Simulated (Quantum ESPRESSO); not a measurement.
# NaNiO2: energy over the lowest, ferro + against volume, fitted and tested on a withheld row

System: NaNiO2, 1 Na, 1 Ni and 2 O in the cell, space group C2/m. From the study “How volume moves the moments of NaNiO2”.

Method: PBE with U = 6 eV on Ni d; plane waves with GBRV 1.5 PBE potentials (Quantum ESPRESSO 7.5). Settings shared by all rows: cutoff 544.23 eV, fermi-dirac occupations, smearing width 0.05 eV.

Results; the value marked ? is withheld:

```tsv
volume (factor)	energy over the lowest, ferro + (meV an atom)
0.92	59.56
0.96	24.13
1	?
1.04	0.00
1.08	4.64
```

What energy over the lowest, ferro + should the row at volume = 1 factor hold? Fit a suitable law to the other rows.

**Law.** Energy against volume follows the Birch–Murnaghan form, which is a polynomial in the Eulerian strain: second order (which fixes B′ at 4), a parabola in t = (V/1)^(−2/3) − 1. In symbols, E = c0 + c1 t + c2 t², with energy over the lowest, ferro + in meV an atom.

**Fit.** Least squares on 4 rows gives c0 = 5.4429, c1 = 447.513 and c2 = 8694.1.

```tsv
volume (factor)	t	computed	fit	computed − fit
0.92	0.057162	59.56	59.431	0.129
0.96	0.027588	24.13	24.406	-0.276
1.04	-0.025808	0.00	-0.316	0.316
1.08	-0.050013	4.64	4.808	-0.168
```

The slope vanishes at t = -0.02574, so the minimum lies at V = 1 × (1 + t)^(−3/2) = 1.04. That is the minimum of this magnetic state alone.

Shape and fractional positions are held, so this modulus can lie above that of a cell free to relax.

**Prediction.** At volume = 1 factor, t = 0, so the law predicts 5.443 meV an atom. The computed value is 5.54 meV an atom, 0.097 above the prediction. The row lies between fitted rows, so this is an interpolation.

Measured cost of this study's runs, whether or not they are used above (Quantum ESPRESSO's pw.x, SCF, NaNiO2, cutoff 544.2 eV), all on 4 MPI ranks of Arm Neoverse V1, shared host:

| level | atoms | k-mesh | runs | wall time |
| --- | --- | --- | --- | --- |
| PBE+U, spin-polarised | 4 | 8×8×4 | 5 | 47 to 54 s each |
| PBE+U, spin-polarised | 8 | 4×8×4 | 5 | 2.8 to 11 min each |
| PBE+U | 4 | 8×8×4 | 5 | 19 to 21 s each |

[Logs and program files are shortened in this print: banners, set-up blocks, solver, clock and traceback lines can be left out without a mark of their own.]

[Logs are printed without paths, hosts, clocks, repeated set-up lines and the standing remarks that a program may print on its own settings, such as how far it seeks lower states.]

[Hosts, paths, dates, database ids (printed as entryN), source tags and the programs' standing remarks are cut or masked in the printed files.]

[Where a cell is said to come from a database of computed structures, the database is the Materials Project.]
